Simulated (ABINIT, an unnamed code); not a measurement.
# GaSe (P6_3/mmc): modes at Γ and the response to a field, part 2 of 2

Aim: the zone-centre modes of GaSe (P6_3/mmc).

ABINIT 10.8.3; DFT LDA, scalar-relativistic, plane waves, HGH norm-conserving pseudopotentials.

So far. Step 2 (Relaxation): The volume changes by -2.7 % from the cell with which this run began. Step 3 (Self-consistent run for the response): The cell stands at -0.91 GPa: the relaxation ran with a smoothed and higher cutoff and on another k mesh. The relaxed cell has a = 3.673, c = 15.637 Å (conventional setting).

The database entry behind the starting cell differs from later determinations by our own check (a about 0.4 % short), so it need not match the best structure at ambient conditions.

### 5. Zone-centre response

The derivative of the wavefunctions by k comes first, since the response to a field is built on it; then the field and the displacements that symmetry doesn't supply are solved at q = 0.

It reads the wavefunctions written in step 3.

Input file dfpt_gamma.abi:

```
ndtset 2

# common to the responses
getwfk_filepath "gso_WFK"
kptopt 2
nqpt 1
qpt 0.0 0.0 0.0
asr 0
chneut 0

# d/dk
rfelfd1 2
rfdir1 1 1 1
iscf1 -3
tolwfr1 1.0d-20

# displacements, field
rfphon2 1
rfatpol2 1 8
rfdir2 1 1 1
rfelfd2 3
getddk2 1
tolvrs2 1.0d-10
prtwf2 0

# basis, mesh and filling
ecut 20.0
ixc 7
ngkpt 6 6 2
nshiftk 1
shiftk 0.0 0.0 0.5
istwfk *1
occopt 1
nband 18
nstep 100
diemac 9.0
prtebands 0
prtgsr 0
useylm 1

# cell and atoms
acell 3*1.0 Angstrom
rprim 
    3.673323943 0.0 0.0
    -1.836661972 3.181191851 0.0
    0.0 0.0 15.6365625
ntypat 2
znucl 31 34
natom 8
typat 1 1 1 1 2 2 2 2
xred 
    1/3 2/3 0.1747530576
    2/3 1/3 0.6747530576
    1/3 2/3 0.3252469424
    2/3 1/3 0.8252469424
    1/3 2/3 0.6017967424
    2/3 1/3 0.1017967423
    1/3 2/3 0.8982032576
    2/3 1/3 0.3982032576
pp_dirpath "./pseudo"
pseudos "Ga.hgh, Se.hgh"
```

Launch:

```
$ OMP_NUM_THREADS=1 mpirun -n 4 abinit dfpt_gamma.abi > dfpt_gamma.log
```

Numbers of over 12 decimals in the logs are rounded to 6 here.

dfpt_gamma.abo, the main output file:

```text
[banners, grids, parts of the stress and lines that vanish by symmetry left out]
- input  file    -> dfpt_gamma.abi
- output file    -> dfpt_gamma.abo
- root for input  files -> dfpt_gammai
[...]
DATASET    1 : space group P6_3/m m c (#194); Bravais hP (primitive hexag.)
[...]
nfft =      108000          nkpt =          36
[...]
DATASET    2 : space group P6_3/m m c (#194); Bravais hP (primitive hexag.)
[...]
nfft =      108000          nkpt =          36
[...]
== DATASET  1 ==================================================================
[...]
cutoff_energies: {ecut:  20.0, pawecutdg:  -1.0, }
[...]
Exchange-correlation functional for the present dataset will be:
  LDA: Perdew-Wang 92 LSD fit to Ceperley-Alder data - ixc=7
[...]
- 34.00000   6.00000     10605                znucl, zion, pspdat
[...]
Perturbation : derivative vs k along direction   1
[...]
-ETOT  1  -42.518797381259     -4.252E+01 1.944E-01 0.000E+00
 ETOT  2  -42.583485133907     -6.469E-02 1.258E-03 0.000E+00
 ETOT  3  -42.583802021947     -3.169E-04 2.689E-05 0.000E+00
 ETOT  4  -42.583805407629     -3.386E-06 3.309E-07 0.000E+00
 ETOT  5  -42.583805457168     -4.954E-08 8.907E-09 0.000E+00
[...]
At SCF step   13   max residual=  9.99E-21 < tolwfr=  1.00E-20 =>converged.
[...]
Perturbation : derivative vs k along direction   2
[...]
-ETOT  1  -42.519792514089     -4.252E+01 2.231E-01 0.000E+00
[...]
At SCF step   13   max residual=  9.99E-21 < tolwfr=  1.00E-20 =>converged.
[...]
Perturbation : derivative vs k along direction   3
[...]
-ETOT  1  -1.712627     -1.713E+00 6.800E-03 0.000E+00
[...]
At SCF step   14   max residual=  9.90E-21 < tolwfr=  1.00E-20 =>converged.
[...]
1        1       3.7998738963   -0.0000000000
     1        2      -1.3163149302    0.0000000000
     1        3       0.0000000000    0.0000000000
     2        1      -1.3163149302    0.0000000000
     2        2       2.2799243373   -0.0000000000
     2        3       0.0000000000    0.0000000000
     3        1       0.0000000000    0.0000000000
     3        2       0.0000000000    0.0000000000
     3        3       2.0129497434    0.0000000000
[...]
== DATASET  2 ==================================================================
[...]
cutoff_energies: {ecut:  20.0, pawecutdg:  -1.0, }
[...]
Exchange-correlation functional for the present dataset will be:
  LDA: Perdew-Wang 92 LSD fit to Ceperley-Alder data - ixc=7
[...]
Perturbation : displacement of atom   1   along direction   1
[...]
-ETOT  1   5.005660     -3.144E+01 2.742E-02 3.544E+03
[...]
At SCF step   11       vres2   =  9.12E-12 < tolvrs=  1.00E-10 =>converged.
[...]
Perturbation : displacement of atom   1   along direction   3
[...]
-ETOT  1   7573.1719086015      6.524E+03 7.571E+00 1.685E+08
[...]
At SCF step   17       vres2   =  2.18E-11 < tolvrs=  1.00E-10 =>converged.
[...]
Perturbation : displacement of atom   5   along direction   1
[...]
-ETOT  1   46.239792734454     -2.205E+02 1.305E-01 6.520E+04
[...]
At SCF step   12       vres2   =  4.81E-11 < tolvrs=  1.00E-10 =>converged.
[...]
Perturbation : displacement of atom   5   along direction   3
[...]
-ETOT  1   33756.240764211      2.772E+04 2.700E+01 6.745E+08
[...]
At SCF step   17       vres2   =  5.82E-11 < tolvrs=  1.00E-10 =>converged.
[...]
Perturbation : homogeneous electric field along direction   1
[...]
-ETOT  1  -802.95733277462     -8.030E+02 7.594E+00 6.264E+04
[...]
At SCF step   12       vres2   =  3.92E-12 < tolvrs=  1.00E-10 =>converged.
[...]
Perturbation : homogeneous electric field along direction   3
[...]
-ETOT  1  -9.925789     -9.926E+00 6.509E-01 7.899E+04
[...]
ETOT 10  -23.846971992793     -1.073E-12 3.233E-13 1.107E-10
 ETOT 11  -23.846971992793     -8.527E-14 3.085E-14 7.444E-13
 At SCF step   11       vres2   =  7.44E-13 < tolvrs=  1.00E-10 =>converged.
[...]
Dielectric tensor, in cartesian coordinates,
[...]
1   10   1   10         8.9264561016        -0.0000000000
   1   10   2   10        -0.0000000012        -0.0000000000
   1   10   3   10        -0.0000000000        -0.0000000000
   2   10   1   10        -0.0000000012        -0.0000000000
   2   10   2   10         8.9264561018        -0.0000000000
   2   10   3   10        -0.0000000000        -0.0000000000
   3   10   1   10        -0.0000000000        -0.0000000000
   3   10   2   10        -0.0000000000        -0.0000000000
   3   10   3   10         6.3749780613        -0.0000000000
  Effective charges, in cartesian coordinates,
[...]
1    1   1   10         2.0985445265         0.0000000000
   2    1   1   10         0.0000000000         0.0000000000
   3    1   1   10         0.0000000000         0.0000000000
   1    2   1   10         2.0985445265         0.0000000000
   2    2   1   10        -0.0000000000         0.0000000000
[...]
Effective charges, in cartesian coordinates,
[...]
2   10   1    8         0.0000000000         0.0000000000
   3   10   1    8         0.0000000000         0.0000000000
   1   10   2    8         0.0000000000         0.0000000000
   2   10   2    8        -2.3218090945         0.0000000000
   3   10   2    8         0.0000000000         0.0000000000
   1   10   3    8         0.0000000000         0.0000000000
   2   10   3    8         0.0000000000         0.0000000000
   3   10   3    8        -0.8727901051         0.0000000000
  Phonon wavevector (reduced coordinates) :  0.00000  0.00000  0.00000
 Phonon energies in Hartree :
[...]
Phonon frequencies in cm-1    :
-  1.293138E+00  2.910598E+00  2.910599E+00  1.820556E+01  1.820556E+01
-  3.508302E+01  5.860765E+01  5.860765E+01  6.060298E+01  6.060298E+01
-  1.294350E+02  1.339835E+02  2.089360E+02  2.089360E+02  2.091194E+02
-  2.091194E+02  2.137246E+02  2.137246E+02  2.138235E+02  2.138235E+02
-  2.425882E+02  2.494735E+02  3.134060E+02  3.139638E+02
  Phonon at Gamma, with non-analyticity in the
[...]
Phonon energies in Hartree :
[...]
Phonon frequencies in cm-1    :
-  1.293138E+00  2.910598E+00  6.189741E+00  1.820556E+01  1.820556E+01
-  3.508302E+01  5.860765E+01  5.860765E+01  6.060298E+01  6.060298E+01
-  1.294350E+02  1.339835E+02  2.089360E+02  2.089360E+02  2.091194E+02
-  2.091194E+02  2.137246E+02  2.137246E+02  2.138235E+02  2.425882E+02
-  2.480956E+02  2.494735E+02  3.134060E+02  3.139638E+02
  Phonon at Gamma, with non-analyticity in the
[...]
Phonon energies in Hartree :
[...]
Phonon frequencies in cm-1    :
-  1.293138E+00  2.910599E+00  6.189741E+00  1.820556E+01  1.820556E+01
-  3.508302E+01  5.860765E+01  5.860765E+01  6.060298E+01  6.060298E+01
-  1.294350E+02  1.339835E+02  2.089360E+02  2.089360E+02  2.091194E+02
-  2.091194E+02  2.137246E+02  2.137246E+02  2.138235E+02  2.425882E+02
-  2.480956E+02  2.494735E+02  3.134060E+02  3.139638E+02
  Phonon at Gamma, with non-analyticity in the
[...]
Phonon energies in Hartree :
[...]
Phonon frequencies in cm-1    :
-  1.385133E+00  2.910598E+00  2.910599E+00  1.820556E+01  1.820556E+01
-  3.508302E+01  5.860765E+01  5.860765E+01  6.060298E+01  6.060298E+01
-  1.294350E+02  1.339835E+02  2.089360E+02  2.089360E+02  2.091194E+02
-  2.091194E+02  2.137246E+02  2.137246E+02  2.138235E+02  2.138235E+02
-  2.494735E+02  2.497790E+02  3.134060E+02  3.139638E+02
[...]
fcart2     0.0000000000E+00  0.0000000000E+00  0.0000000000E+00
           strten2     0.0000000000E+00  0.0000000000E+00  0.0000000000E+00
================================================================================
```

Numbers from this step:

* miss of the charge sum rule: 0.8931 e
* largest acoustic frequency at the zone centre before the sum rule: 2.91 cm⁻¹
* highest optical zone-centre mode (no LO-TO term): 314.0 cm⁻¹
* lowest optical zone-centre mode: 18.21 cm⁻¹
* mean high-frequency dielectric constant: 8.076
* largest Born charge in size (third of the trace): 1.839 e

Born charge (rows field, columns displacement), before the sum rule (e), principal values of the symmetric part by kind of site:

| atom | atoms with these values | low | middle | high | mean |
| --- | --- | --- | --- | --- | --- |
| Ga1 | 4 | 0.89 | 2.10 | 2.10 | 1.69 |
| Se5 | 4 | -2.32 | -2.32 | -0.87 | -1.84 |

In full for Se5:

```
-2.32  0.00  0.00
 0.00 -2.32  0.00
 0.00  0.00 -0.87
```

High-frequency dielectric tensor:

```
8.93 0.00 0.00
0.00 8.93 0.00
0.00 0.00 6.38
```

The acoustic modes at Γ come out as far as 2.9 cm⁻¹ from zero, where they should vanish, a small numerical error; the Born charges miss their sum rule by 0.89 e, too much: mesh or cutoff is short for the field response.

### 6. Modes with the sum rule

anaddb reads the merged derivatives, imposes the acoustic sum rule and charge neutrality, and adds the LO-TO term along chosen directions.

Input file anaddb.abi:

```
ddb_filepath "gamma_DDB"
output_file "anaddb.abo"
outdata_prefix "anaddb"
asr 1
chneut 1
enunit 2
eivec 1
nph1l 1
qph1l 0.0 0.0 0.0 1.0
dieflag 1
nph2l 3
qph2l 
    1.0 0.0 0.0 0.0
    0.0 0.0 1.0 0.0
    1.0 1.0 1.0 0.0
```

Input file mrgddb.in:

```
gamma_DDB
merged
2
dfpt_gammao_DS2_DDB
gso_DDB
```

Launch:

```
$ mrgddb < mrgddb.in > mrgddb.log
$ OMP_NUM_THREADS=1 anaddb anaddb.abi > anaddb.log
```

anaddb.abo, the main output file:

```text
[banners, grids, parts of the stress and lines that vanish by symmetry left out]
-outvars_anaddb: echo values of input variables ----------------------

 Flags :
[...]
Dielectric Tensor and Effective Charges
[...]
Effective charge tensors after
[...]
Phonon wavevector (reduced coordinates) :  0.00000  0.00000  0.00000
 Phonon energies in Hartree :
[...]
Phonon energies in meV     :
-  0.000000E+00  0.000000E+00  0.000000E+00  2.228365E+00  2.228365E+00
-  4.346818E+00  7.257320E+00  7.257320E+00  7.505087E+00  7.505087E+00
-  1.604661E+01  1.661060E+01  2.590256E+01  2.590256E+01  2.592532E+01
-  2.592532E+01  2.649629E+01  2.649629E+01  2.650857E+01  2.650857E+01
-  3.007673E+01  3.093040E+01  3.885730E+01  3.892645E+01
 Phonon frequencies in cm-1    :
-  0.000000E+00  0.000000E+00  0.000000E+00  1.797297E+01  1.797297E+01
-  3.505946E+01  5.853424E+01  5.853424E+01  6.053261E+01  6.053261E+01
-  1.294247E+02  1.339735E+02  2.089182E+02  2.089182E+02  2.091018E+02
-  2.091018E+02  2.137070E+02  2.137070E+02  2.138060E+02  2.138060E+02
-  2.425852E+02  2.494705E+02  3.134053E+02  3.139630E+02
 Phonon frequencies in Thz     :
-  0.000000E+00  0.000000E+00  0.000000E+00  5.388162E-01  5.388162E-01
-  1.051056E+00  1.754812E+00  1.754812E+00  1.814722E+00  1.814722E+00
-  3.880054E+00  4.016425E+00  6.263211E+00  6.263211E+00  6.268714E+00
-  6.268714E+00  6.406775E+00  6.406775E+00  6.409744E+00  6.409744E+00
-  7.272521E+00  7.478938E+00  9.395653E+00  9.412374E+00
 Phonon energies in Kelvin  :
-  0.000000E+00  0.000000E+00  0.000000E+00  2.585910E+01  2.585910E+01
-  5.044273E+01  8.421770E+01  8.421770E+01  8.709291E+01  8.709291E+01
-  1.862132E+02  1.927580E+02  3.005867E+02  3.005867E+02  3.008508E+02
-  3.008508E+02  3.074767E+02  3.074767E+02  3.076192E+02  3.076192E+02
-  3.490260E+02  3.589324E+02  4.509202E+02  4.517227E+02
[...]
-  1  0.00000000E+00  0.00000000E+00  9.60415798E-04
-     0.00000000E+00  0.00000000E+00  0.00000000E+00
-  2  0.00000000E+00  0.00000000E+00  9.60415798E-04
-     0.00000000E+00  0.00000000E+00  0.00000000E+00
-  3  0.00000000E+00  0.00000000E+00  9.60415798E-04
-     0.00000000E+00  0.00000000E+00  0.00000000E+00
-  4  0.00000000E+00  0.00000000E+00  9.60415798E-04
-     0.00000000E+00  0.00000000E+00  0.00000000E+00
-  5  0.00000000E+00  0.00000000E+00  9.60415800E-04
-     0.00000000E+00  0.00000000E+00  0.00000000E+00
-  6  0.00000000E+00  0.00000000E+00  9.60415800E-04
-     0.00000000E+00  0.00000000E+00  0.00000000E+00
-  7  0.00000000E+00  0.00000000E+00  9.60415800E-04
-     0.00000000E+00  0.00000000E+00  0.00000000E+00
-  8  0.00000000E+00  0.00000000E+00  9.60415800E-04
-     0.00000000E+00  0.00000000E+00  0.00000000E+00
[...]
-  1  0.00000000E+00 -9.60415805E-04  0.00000000E+00
-     0.00000000E+00  0.00000000E+00  0.00000000E+00
-  2  0.00000000E+00 -9.60415805E-04  0.00000000E+00
-     0.00000000E+00  0.00000000E+00  0.00000000E+00
[...]
-     0.00000000E+00  0.00000000E+00  0.00000000E+00
[...]
-     0.00000000E+00  0.00000000E+00  0.00000000E+00
[...]
-     0.00000000E+00  0.00000000E+00  0.00000000E+00
[...]
-     0.00000000E+00  0.00000000E+00  0.00000000E+00
[...]
-  7 -5.85595328E-04  6.76525719E-04  0.00000000E+00
-     0.00000000E+00  0.00000000E+00  0.00000000E+00
-  8  5.85595328E-04 -6.76525719E-04  0.00000000E+00
-     0.00000000E+00  0.00000000E+00  0.00000000E+00
[...]
-  1  7.78561944E-04  6.73917080E-04  0.00000000E+00
-     0.00000000E+00  0.00000000E+00  0.00000000E+00
-  2 -7.78561944E-04 -6.73917080E-04  0.00000000E+00
-     0.00000000E+00  0.00000000E+00  0.00000000E+00
-  3 -7.78561944E-04 -6.73917080E-04  0.00000000E+00
-     0.00000000E+00  0.00000000E+00  0.00000000E+00
-  4  7.78561944E-04  6.73917080E-04  0.00000000E+00
-     0.00000000E+00  0.00000000E+00  0.00000000E+00
[...]
-     1          0.000000     0.000000    -0.000000     0.000000
-     2          0.000000    -0.000000    -0.000000     0.000000
-     3          0.000000     0.000000     0.000000     0.000000
-     4         -0.000000     0.000000     0.000000     0.000000
[...]
-   1     Real    0.0000E+00  0.0000E+00  0.0000E+00  0.0000E+00  0.0000E+00  0.0000E+00  0.0000E+00
[...]
-   2     Real    0.0000E+00  0.0000E+00  0.0000E+00  0.0000E+00  0.0000E+00  0.0000E+00  0.0000E+00
[...]
-   3     Real    0.0000E+00  0.0000E+00  0.0000E+00  0.0000E+00  0.0000E+00  0.0000E+00  0.0000E+00
[...]
-   4     Real    0.0000E+00  0.0000E+00  0.0000E+00  0.0000E+00  0.0000E+00  0.0000E+00  0.0000E+00
[...]
-  19     Real    1.2447E-04  1.6502E-04  0.0000E+00 -1.4332E-04  0.0000E+00  0.0000E+00  2.8949E-04
[...]
-  20     Real    1.6502E-04  1.2447E-04  0.0000E+00  1.4332E-04  0.0000E+00  0.0000E+00  2.8949E-04
[...]
Phonon at Gamma, with non-analyticity in the
[...]
Phonon energies in Hartree :
[...]
Phonon energies in meV     :
[...]
Phonon frequencies in cm-1    :
[...]
Phonon frequencies in Thz     :
[...]
Phonon energies in Kelvin  :
[...]
Phonon at Gamma, with non-analyticity in the
[...]
Phonon energies in Hartree :
[...]
Phonon energies in meV     :
[...]
Phonon frequencies in cm-1    :
[...]
Phonon frequencies in Thz     :
[...]
Phonon energies in Kelvin  :
[...]
Phonon at Gamma, with non-analyticity in the
[...]
Phonon energies in Hartree :
[...]
Phonon energies in meV     :
[...]
Phonon frequencies in cm-1    :
[...]
Phonon frequencies in Thz     :
[...]
Phonon energies in Kelvin  :
[...]
-  1.862132E+02  1.927580E+02  3.005867E+02  3.005867E+02  3.008508E+02
-  3.008508E+02  3.074767E+02  3.074767E+02  3.076192E+02  3.377512E+02
[...]
-  7 -6.38158802E-04  6.38158802E-04  0.00000000E+00
-     0.00000000E+00  0.00000000E+00  0.00000000E+00
-  8 -6.38158802E-04  6.38158802E-04  0.00000000E+00
-     0.00000000E+00  0.00000000E+00  0.00000000E+00
[...]
Direction                     Dielectric constant
[...]
0.00000   0.00000   1.00000      6.75811013
   1.00000   1.00000   1.00000     10.27616383
-
```

This step gave:

- lowest optical zone-centre mode: 17.97 cm⁻¹
- mean static dielectric constant: 10.28
- highest mode moved by the LO-TO term: 249.8 cm⁻¹

No LO-TO term; unit eigenvectors of the mass-weighted matrix, from anaddb's displacements. The modes at Γ (shares of kinetic energy by element, %):

| mode | frequency (cm⁻¹) | Ga % | Se % |
| --- | --- | --- | --- |
| 1 | 0.0 | 47 | 53 |
| 2 | 0.0 | 47 | 53 |
| 3 | 0.0 | 47 | 53 |
| 4 | 18.0 | 47 | 53 |
| 5 | 18.0 | 47 | 53 |
| 6 | 35.1 | 47 | 53 |
| 7 | 58.5 | 46 | 54 |
| 8 | 58.5 | 46 | 54 |
| 9 | 60.5 | 47 | 53 |
| 10 | 60.5 | 47 | 53 |
| 11 | 129.4 | 15 | 85 |
| 12 | 134.0 | 15 | 85 |
| 13 | 208.9 | 53 | 47 |
| 14 | 208.9 | 53 | 47 |
| 15 | 209.1 | 54 | 46 |
| 16 | 209.1 | 54 | 46 |
| 17 | 213.7 | 53 | 47 |
| 18 | 213.7 | 53 | 47 |
| 19 | 213.8 | 53 | 47 |
| 20 | 213.8 | 53 | 47 |
| 21 | 242.6 | 53 | 47 |
| 22 | 249.5 | 53 | 47 |
| 23 | 313.4 | 85 | 15 |
| 24 | 314.0 | 85 | 15 |

Displacements in mode 4 (18.0 cm⁻¹), the largest set to 1:
```
Ga1  0.05 -1.00  0.00
Ga2 -0.05  1.00  0.00
Ga3  0.05 -1.00  0.00
Ga4 -0.05  1.00  0.00
Se5 -0.05  0.99  0.00
Se6  0.05 -0.99  0.00
Se7 -0.05  0.99  0.00
Se8  0.05 -0.99  0.00
```

Displacements in mode 11 (129.4 cm⁻¹), the largest set to 1:
```
Ga1  0.00  0.00  0.46
Ga2  0.00  0.00 -0.46
Ga3  0.00  0.00 -0.46
Ga4  0.00  0.00  0.46
Se5  0.00  0.00 -1.00
Se6  0.00  0.00  1.00
Se7  0.00  0.00  1.00
Se8  0.00  0.00 -1.00
```

Static dielectric tensor (ions relaxed, fixed cell):

```
12.04  0.00  0.00
 0.00 12.04  0.00
 0.00  0.00  6.76
```

Before neutrality was imposed the Born charges missed it by 0.89 e, so ε₀, the LO modes and the intensities above are not converged in mesh or cutoff.

### 7. What came out

```
space group after relaxation                                                            : P6_3/mmc
volume per atom                                                                         : 22.8 Å³
highest optical zone-centre mode (no LO-TO term)                                        : 314.0 cm⁻¹
lowest optical zone-centre mode                                                         : 18.0 cm⁻¹
highest mode moved by the LO-TO term (probably not converged in the k mesh)             : 249.8 cm⁻¹
mean high-frequency dielectric constant (probably not converged in the k mesh)          : 8.08
largest Born charge in size (third of the trace) (probably not converged in the k mesh) : 1.84 e
mean static dielectric constant (probably not converged in the k mesh)                  : 10.3
imaginary optical modes at the zone centre (no q mesh in this session)                  : none
```

In words: At the LDA level the optical modes of GaSe (P6_3/mmc) at the zone centre (no LO-TO term) run from 18 to 314 cm⁻¹. The base run prints -0.91 GPa, mostly the error of a finite basis; the relaxation, with a smoothed and higher cutoff, had brought the cell to rest. Along the directions run, the highest mode that the macroscopic field moves lies at 250 cm⁻¹. Lattice motion raises the mean dielectric constant from 8.076 to 10.28. The Born charges miss their sum rule by 0.89 e, a sign that the k mesh or the cutoff is short for the field response. ε∞, the Born charges and what follows from them are probably not converged in the k mesh. These are harmonic frequencies at zero temperature: anharmonic shifts and linewidths and thermal expansion are left out. The HGH files keep few electrons and have no core correction, which is cheap but rough for Ga.

[Host names and launcher messages were left out of these logs when they were recorded.]

[Logs are printed without paths, hosts, clocks, repeated set-up lines and the standing remarks that a program may print on its own settings, such as how far it seeks lower states.]

[Hosts, paths, dates, database ids (printed as entryN), source tags and the programs' standing remarks are cut or masked in the printed files.]
